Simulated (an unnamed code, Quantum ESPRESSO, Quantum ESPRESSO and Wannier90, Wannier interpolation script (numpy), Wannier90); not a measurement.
## ZrRu: spin Hall conductivity from Wannier functions

Aim: the intrinsic spin Hall conductivity of ZrRu and its change with filling.

Calculated with Quantum ESPRESSO and Wannier90; PBE, plane waves, spinors with spin–orbit coupling; Wannier interpolation.

### 1. The starting structure

The structure is cubic, space group Pm-3m (No. 221). The conventional cell has a = 3.253 Å, b = 3.253 Å, c = 3.253 Å, α = 90.00°, β = 90.00°, γ = 90.00°. Nearest to Zr lie 8 Ru at 2.82 Å. Ru has 8 Zr at 2.82 Å nearest. Farther neighbours are not listed.

The cell is taken from the Crystallography Open Database. 

### 2. Self-consistent run

Without spin–orbit coupling the spin Hall conductivity of a non-magnetic crystal vanishes, so the run uses two-component states. It also sets the energy scale for the windows of the Wannier step.

Contents of scf.in:

```
&control
  calculation = 'scf', prefix = 'w', outdir = './tmp', pseudo_dir = './pseudo'
/
&system
  ibrav = 0, nat = 2, ntyp = 2
  ecutwfc = 71
  occupations = 'smearing', smearing = 'fd', degauss = 0.003675
  nbnd = 55
  noncolin = .true., lspinorb = .true.
/
&electrons
  conv_thr = 1e-09, mixing_beta = 0.4, mixing_mode = 'plain', electron_maxstep = 100
/
CELL_PARAMETERS angstrom
 3.25300000 0.00000000 0.00000000
 0.00000000 3.25300000 0.00000000
 0.00000000 0.00000000 3.25300000
ATOMIC_SPECIES
 Zr 1.0 Zr.upf
 Ru 1.0 Ru.upf
ATOMIC_POSITIONS crystal
 Zr 0.50000000 0.50000000 0.50000000
 Ru 0.00000000 0.00000000 0.00000000
K_POINTS automatic
 7 7 7 0 0 0
```

Started as:

```
> OMP_NUM_THREADS=1 mpirun -n 2 pw.x -nk 2 -in scf.in > scf.out
```

Output:

```text
[excerpt: banner, timings and solver notes left out]
Program PWSCF v.7.5 starts
     bravais-lattice index     =            0
     lattice parameter (alat)  =       6.1473  a.u.
     unit-cell volume          =     232.2998 (a.u.)^3
     number of atoms/cell      =            2
     number of atomic types    =            2
     number of electrons       =        28.00
     number of Kohn-Sham states=           55
     kinetic-energy cutoff     =      71.0000  Ry
     charge density cutoff     =     284.0000  Ry
     scf convergence threshold =      1.0E-09
     mixing beta               =       0.4000
     number of iterations used =            8  plain     mixing
     Exchange-correlation= PBE
                           (   1   4   3   4   0   0   0)
     Non magnetic calculation with spin-orbit
     celldm(1)=   6.147279  celldm(2)=   0.000000  celldm(3)=   0.000000
     celldm(4)=   0.000000  celldm(5)=   0.000000  celldm(6)=   0.000000
     crystal axes: (cart. coord. in units of alat)
               a(1) = (   1.000000   0.000000   0.000000 )
               a(2) = (   0.000000   1.000000   0.000000 )
               a(3) = (   0.000000   0.000000   1.000000 )
     reciprocal axes: (cart. coord. in units 2 pi/alat)
               b(1) = (  1.000000  0.000000  0.000000 )
               b(2) = (  0.000000  1.000000  0.000000 )
               b(3) = (  0.000000  0.000000  1.000000 )
     PseudoPot. # 1 for Zr read from file:
     ./pseudo/Zr.upf
     Pseudo is Norm-conserving + core correction, Zval = 12.0
     Generated using ONCVPSP code by D. R. Hamann
     PseudoPot. # 2 for Ru read from file:
     ./pseudo/Ru.upf
     Pseudo is Norm-conserving + core correction, Zval = 16.0
     Generated using ONCVPSP code by D. R. Hamann
     atomic species   valence    mass     pseudopotential
     Zr               12.00     1.00000     Zr( 1.00)
     Ru               16.00     1.00000     Ru( 1.00)
     48 Sym. Ops., with inversion, found
   Cartesian axes
     site n.     atom                  positions (alat units)
         1        Zr     tau(   1) = (   0.5000000   0.5000000   0.5000000  )
         2        Ru     tau(   2) = (   0.0000000   0.0000000   0.0000000  )
     number of k points=    20  Fermi-Dirac smearing, width (Ry)=  0.0037
                       cart. coord. in units 2pi/alat
        k(    1) = (   0.0000000   0.0000000   0.0000000), wk =   0.0029155
        k(    2) = (   0.0000000   0.0000000   0.1428571), wk =   0.0174927
[... cut ...]
   -22.4291 -22.4291  -9.1144  -9.1144  -7.4434  -7.4434  -7.3292  -7.3292
    15.5158  15.5158  15.6450  15.6450  16.2714  16.2714  16.4173  16.4173
    16.9251  16.9251  17.6927  17.6927  19.9112  19.9112  20.2360  20.2360
    21.7473  21.7473  23.1911  23.1911  24.9914  24.9914  27.2689  27.2689
    28.9612  28.9612  31.1762  31.1762  31.2667  31.2667  32.7020  32.7020
    33.6409  33.6409  36.3178  36.3178  38.4840  38.4840  39.1762
          k = 0.2857 0.4286 0.4286 (  2346 PWs)   bands (ev):
   -53.4331 -53.4331 -29.7016 -29.7016 -25.8223 -25.8223 -22.4601 -22.4601
   -22.4364 -22.4364  -9.1515  -9.1515  -7.4887  -7.4887  -7.3730  -7.3730
    15.5140  15.5140  15.6968  15.6968  16.0620  16.0620  16.2814  16.2814
    17.8853  17.8853  17.9472  17.9472  19.6093  19.6093  19.8283  19.8283
    22.5472  22.5472  23.7578  23.7578  26.2443  26.2443  27.4907  27.4907
    27.8169  27.8169  29.9835  29.9835  31.3809  31.3809  32.1605  32.1605
    32.7919  32.7919  34.5508  34.5508  40.2009  40.2009  40.6607
          k = 0.4286 0.4286 0.4286 (  2344 PWs)   bands (ev):
   -53.4315 -53.4315 -29.6875 -29.6875 -25.8277 -25.8277 -22.4555 -22.4555
   -22.4547 -22.4547  -9.1936  -9.1936  -7.4858  -7.4858  -7.4825  -7.4825
    15.9304  15.9304  16.2691  16.2691  16.2876  16.2876  17.1061  17.1061
    17.1852  17.1852  17.2640  17.2640  19.4031  19.4031  19.4368  19.4368
    23.8361  23.8361  23.8428  23.8428  26.3169  26.3169  27.6604  27.6604
    29.1233  29.1233  29.2409  29.2409  30.8919  30.8919  31.7365  31.7365
    31.8682  31.8682  32.8675  32.8675  41.3131  41.3132  41.9637
     the Fermi energy is    19.0177 ev
!    total energy              =    -303.48903490 Ry
     estimated scf accuracy    <          2.0E-10 Ry
     smearing contrib. (-TS)   =      -0.00063335 Ry
     internal energy E=F+TS    =    -303.48840155 Ry
     The total energy is F=E-TS. E is the sum of the following terms:
     one-electron contribution =     -62.01289264 Ry
     hartree contribution      =      47.53229133 Ry
     xc contribution           =     -54.29218302 Ry
     ewald contribution        =    -234.71561722 Ry
     convergence has been achieved in  11 iterations
     XML data file, charge density, pseudopotentials, collected wavefunctions
     Called by init_run:
     Called by electrons:
     Called by c_bands:
     Called by *egterg:
     Called by h_psi:
                                        0.00s GPU  (     360 calls)
     General routines
     Parallel routines
=------------------------------------------------------------------------------=
   JOB DONE.
=------------------------------------------------------------------------------=
=------------------------------------------------------------------------------=
   JOB DONE.
=------------------------------------------------------------------------------=
```

Elapsed: 35 s, on 2 MPI ranks of Arm Neoverse V2, shared host.

Numbers from this step:

- Fermi energy: 19.02 eV

The run, held to time reversal, converged; its Fermi energy lies at 19.02 eV on this program's zero.

### 3. States along a path

A path that lies mostly off the mesh serves as the test of the interpolation.

Contents of bands.in:

```
&control
  calculation = 'bands', prefix = 'w', outdir = './tmp', pseudo_dir = './pseudo', verbosity = 'low'
/
&system
  ibrav = 0, nat = 2, ntyp = 2
  ecutwfc = 71
  occupations = 'smearing', smearing = 'fd', degauss = 0.003675
  nbnd = 55
  noncolin = .true., lspinorb = .true.
/
&electrons
  conv_thr = 1e-09, mixing_beta = 0.4, mixing_mode = 'plain', electron_maxstep = 100, diago_full_acc = .true.
/
CELL_PARAMETERS angstrom
 3.25300000 0.00000000 0.00000000
 0.00000000 3.25300000 0.00000000
 0.00000000 0.00000000 3.25300000
ATOMIC_SPECIES
 Zr 1.0 Zr.upf
 Ru 1.0 Ru.upf
ATOMIC_POSITIONS crystal
 Zr 0.50000000 0.50000000 0.50000000
 Ru 0.00000000 0.00000000 0.00000000
K_POINTS crystal_b
6
 0.00000000 0.00000000 0.00000000 10
 0.00000000 0.50000000 0.00000000 10
 0.50000000 0.50000000 0.00000000 10
 0.00000000 0.00000000 0.00000000 10
 0.50000000 0.50000000 0.50000000 10
 0.00000000 0.50000000 0.00000000 10
```

Started as:

```
> OMP_NUM_THREADS=1 mpirun -n 2 pw.x -nk 2 -in bands.in > bands.out
```

Output:

```text
[excerpt: banner, timings and solver notes left out]
[banner, memory and clock lines left out]
     bravais-lattice index     =            0
     lattice parameter (alat)  =       6.1473  a.u.
     unit-cell volume          =     232.2998 (a.u.)^3
     number of atoms/cell      =            2
     number of atomic types    =            2
     number of electrons       =        28.00
     number of Kohn-Sham states=           55
     kinetic-energy cutoff     =      71.0000  Ry
     charge density cutoff     =     284.0000  Ry
     Exchange-correlation= PBE
[...]
-53.4405 -53.4405 -29.7731 -29.7731 -25.7874 -25.7874 -22.4299 -22.4299
   -22.3778 -22.3778  -9.0361  -9.0361  -7.4048  -7.4048  -7.0668  -7.0668
    15.5234  15.5234  15.8217  15.8217  15.9020  15.9020  17.3149  17.3149
    17.4745  17.4745  17.9818  17.9818  18.1933  18.1933  20.1003  20.1003
    20.2183  20.2183  20.3173  20.3173  22.4869  22.4869  24.8079  24.8079
    32.9737  32.9737  33.8442  33.8442  34.4454  34.4454  35.5848  35.5848
    35.8284  35.8284  37.0183  37.0183  37.4555  37.4555  39.3841
     XML data file, pseudopotentials, collected wavefunctions
                                        0.00s GPU  (     944 calls)
                                        0.00s GPU  (     944 calls)
```

Run time: 60 s. Hardware: 2 MPI ranks.

### 4. States on the Wannier mesh

This interface needs every point of a uniform mesh, without symmetry, and many empty states for the outer window.

Contents of nscf.in:

```
&control
  calculation = 'nscf', prefix = 'w', outdir = './tmp', pseudo_dir = './pseudo', verbosity = 'low'
/
&system
  ibrav = 0, nat = 2, ntyp = 2
  ecutwfc = 71
  occupations = 'smearing', smearing = 'fd', degauss = 0.003675
  nbnd = 90
  noncolin = .true., lspinorb = .true.
  nosym = .true., noinv = .true.
/
&electrons
  conv_thr = 1e-09, mixing_beta = 0.4, mixing_mode = 'plain', electron_maxstep = 100, diago_full_acc = .true.
/
CELL_PARAMETERS angstrom
 3.25300000 0.00000000 0.00000000
 0.00000000 3.25300000 0.00000000
 0.00000000 0.00000000 3.25300000
ATOMIC_SPECIES
 Zr 1.0 Zr.upf
 Ru 1.0 Ru.upf
ATOMIC_POSITIONS crystal
 Zr 0.50000000 0.50000000 0.50000000
 Ru 0.00000000 0.00000000 0.00000000
K_POINTS crystal
64
 0.0000000000 0.0000000000 0.0000000000 0.01562500
 0.0000000000 0.0000000000 0.2500000000 0.01562500
 0.0000000000 0.0000000000 0.5000000000 0.01562500
 ... (the rest of the uniform mesh)
```

Started as:

```
> OMP_NUM_THREADS=1 mpirun -n 2 pw.x -nk 2 -in nscf.in > nscf.out
```

Output:

```text
[excerpt: banner, timings and solver notes left out]
[banner, memory and clock lines left out]
     bravais-lattice index     =            0
     lattice parameter (alat)  =       6.1473  a.u.
     unit-cell volume          =     232.2998 (a.u.)^3
     number of atoms/cell      =            2
     number of atomic types    =            2
     number of electrons       =        28.00
     number of Kohn-Sham states=           90
     kinetic-energy cutoff     =      71.0000  Ry
     charge density cutoff     =     284.0000  Ry
[...]
39.9408  39.9408  45.2802  45.2802  45.3017  45.3017  45.3423  45.3423
    47.4218  47.4218  47.5571  47.5571  47.6944  47.6944  48.5866  48.5866
    51.1113  51.1113  51.1174  51.1174  55.7446  55.7446  55.8865  55.8865
    55.9753  55.9753  58.9360  58.9360  59.0230  59.0230  60.4178  60.4178
    60.5616  60.5616
     the Fermi energy is    19.1060 ev
     (compare with:    19.0177 eV, computed in scf)
     XML data file, pseudopotentials, collected wavefunctions
                                        0.00s GPU  (    1164 calls)
                                        0.00s GPU  (    1164 calls)
```

Wall time 2.6 min (2 MPI ranks).

### 5. The interface to Wannier90

Overlaps between neighbouring points give spreads and the position operator; the spin matrices serve the spin current.

Contents of pw2wan.in:

```
&inputpp
  outdir = './tmp', prefix = 'w', seedname = 'w'
  write_mmn = .true., write_amn = .true., write_spn = .true., spn_formatted = .true.
/
```

Started as:

```
> OMP_NUM_THREADS=1 mpirun -n 2 pw2wannier90.x -in pw2wan.in > pw2wannier90.out
```

Output:

```text
[excerpt: banner, timings and solver notes left out]
[banner, memory and clock lines left out]
     Reading nscf_save data
     ./tmp/w.save/
     IMPORTANT: XC functional enforced from input :
     Exchange-correlation= PBE
                           (   1   4   3   4   0   0   0)
     Any further DFT definition will be discarded
     Please, verify this is what you really want
     Reading collected, re-writing distributed wavefunctions
      Spin CASE ( non-collinear )
  Wannier mode is: standalone
  -----------------
  *** Reading nnkp
  -----------------
[...]
0.500000    0.500000    0.500000  1  1  1    1.000000
[... cut ...]
  *** Compute  A projections
  Number of local k points =       64
  AMN calculated
  ---------------
  *** Compute  M
  ---------------
  Number of local k points =       64
  MMN calculated
  ------------------
  *** Compute  Spin
  ------------------
  Number of local k points =       64
  SPIN calculated
  *** Orbital terms are not computed
  *** SHC terms are not computed
  ----------------
  *** Write bands
  ----------------
  *** Plot info is not printed
  *** Parity info is not printed
  ------------
  *** Stop pp
  ------------
     Internal routines:
     Internal routines:
```

Wall time 35 s (2 MPI ranks).

### 6. Wannier90

The subspace is chosen for smoothness across the zone with the frozen states kept; with no localisation steps the functions are the projections of the trial orbitals on that subspace.

Contents of w.win:

```
num_wann = 36
num_bands = 74
exclude_bands = 1-16
dis_win_max = 58.05
dis_froz_max = 22.02
dis_num_iter = 100
dis_conv_tol = 1e-7
dis_mix_ratio = 0.8
num_iter = 0
conv_tol = 1e-6
conv_window = 4
num_print_cycles = 50
guiding_centres = true
spinors = true
spn_formatted = true
write_u_matrices = true
begin projections
f=0.500000,0.500000,0.500000:s;p;d
f=0.000000,0.000000,0.000000:s;p;d
end projections
begin unit_cell_cart
ang
 3.25300000 0.00000000 0.00000000
 0.00000000 3.25300000 0.00000000
 0.00000000 0.00000000 3.25300000
end unit_cell_cart
begin atoms_frac
Zr 0.50000000 0.50000000 0.50000000
Ru 0.00000000 0.00000000 0.00000000
end atoms_frac
mp_grid = 4 4 4
begin kpoints
 0.0000000000 0.0000000000 0.0000000000
 0.0000000000 0.0000000000 0.2500000000
 0.0000000000 0.0000000000 0.5000000000
 ... (the rest of the uniform mesh)
end kpoints
```

Started as:

```
> OMP_NUM_THREADS=1 mpirun -n 2 wannier90.x w > wannier90.out
```

Output:

```text
[excerpt: banners, tables of k-points and intermediate centres left out]
                                    SYSTEM
                                    ------
                              Lattice Vectors (Ang)
                    a_1     3.253000   0.000000   0.000000
                    a_2     0.000000   3.253000   0.000000
                    a_3     0.000000   0.000000   3.253000
                   Unit Cell Volume:      34.42328  (Ang^3)
                        Reciprocal-Space Vectors (Ang^-1)
                    b_1     1.931505   0.000000   0.000000
                    b_2     0.000000   1.931505   0.000000
                    b_3     0.000000   0.000000   1.931505
 *----------------------------------------------------------------------------*
 |   Site       Fractional Coordinate          Cartesian Coordinate (Ang)     |
 +----------------------------------------------------------------------------+
 | zr   1   0.50000   0.50000   0.50000   |    1.62650   1.62650   1.62650    |
 | ru   1   0.00000   0.00000   0.00000   |    0.00000   0.00000   0.00000    |
 *----------------------------------------------------------------------------*
                                ------------
                                K-POINT GRID
[... cut ...]
  WF centre and spread   18  (  1.626500,  1.626500,  1.626500 )     1.07169686
  WF centre and spread   19  ( -0.000000,  0.000000,  0.000000 )     2.05893141
  WF centre and spread   20  ( -0.000000,  0.000000,  0.000000 )     2.05893141
  WF centre and spread   21  ( -0.000000,  0.000000, -0.000000 )     2.06326026
  WF centre and spread   22  ( -0.000000,  0.000000, -0.000000 )     2.06326026
  WF centre and spread   23  (  0.000000,  0.000000,  0.000000 )     2.06326090
  WF centre and spread   24  (  0.000000,  0.000000, -0.000000 )     2.06326090
  WF centre and spread   25  ( -0.000000, -0.000000,  0.000000 )     2.06326090
  WF centre and spread   26  ( -0.000000, -0.000000,  0.000000 )     2.06326090
  WF centre and spread   27  ( -0.000000,  0.000000,  0.000000 )     0.88238244
  WF centre and spread   28  ( -0.000000,  0.000000,  0.000000 )     0.88238244
  WF centre and spread   29  ( -0.000000,  0.000000,  0.000000 )     0.84823900
  WF centre and spread   30  ( -0.000000,  0.000000, -0.000000 )     0.84823900
  WF centre and spread   31  ( -0.000000, -0.000000, -0.000000 )     0.84823900
  WF centre and spread   32  ( -0.000000,  0.000000,  0.000000 )     0.84823900
  WF centre and spread   33  ( -0.000000,  0.000000, -0.000000 )     0.88238248
  WF centre and spread   34  ( -0.000000,  0.000000,  0.000000 )     0.88238248
  WF centre and spread   35  ( -0.000000, -0.000000,  0.000000 )     0.84823904
  WF centre and spread   36  (  0.000000,  0.000000,  0.000000 )     0.84823904
  Sum of centres and spreads ( 29.277000, 29.277000, 29.277000 )    56.28568521
         Spreads (Ang^2)       Omega I      =    33.400786513
        ================       Omega D      =     0.000197296
                               Omega OD     =    22.884701403
    Final Spread (Ang^2)       Omega Total  =    56.285685213
 Writing checkpoint file w.chk... done
 *---------------------------------------------------------------------------*
 |                               PLOTTING                                    |
 *---------------------------------------------------------------------------*
 *===========================================================================*
 *===========================================================================*
 All done: wannier90 exiting
```

Wannier90's subspace iteration was stopped at its cap, which is common practice; the check of the interpolation is the first test of the model.

This step gave:

| Quantity | Value |
| --- | --- |
| gauge-invariant spread | 33.40 Å² |
| diagonal spread | 1.97e-4 Å² |
| off-diagonal spread | 22.88 Å² |
| total spread | 56.29 Å² |

(Continued in part 2 of 2.)

[Logs and program files are shortened in this print: banners, set-up blocks, solver, clock and traceback lines can be left out without a mark of their own.]

[Logs are printed without paths, hosts, clocks, repeated set-up lines and the standing remarks that a program may print on its own settings, such as how far it seeks lower states.]

[Hosts, paths, dates, database ids (printed as entryN), source tags and the programs' standing remarks are cut or masked in the printed files.]

[Where a cell is said to come from a database of computed structures, the database is the Materials Project.]

[Lattice constants of own cells that a recipe calls measured were typed without a cited source.]
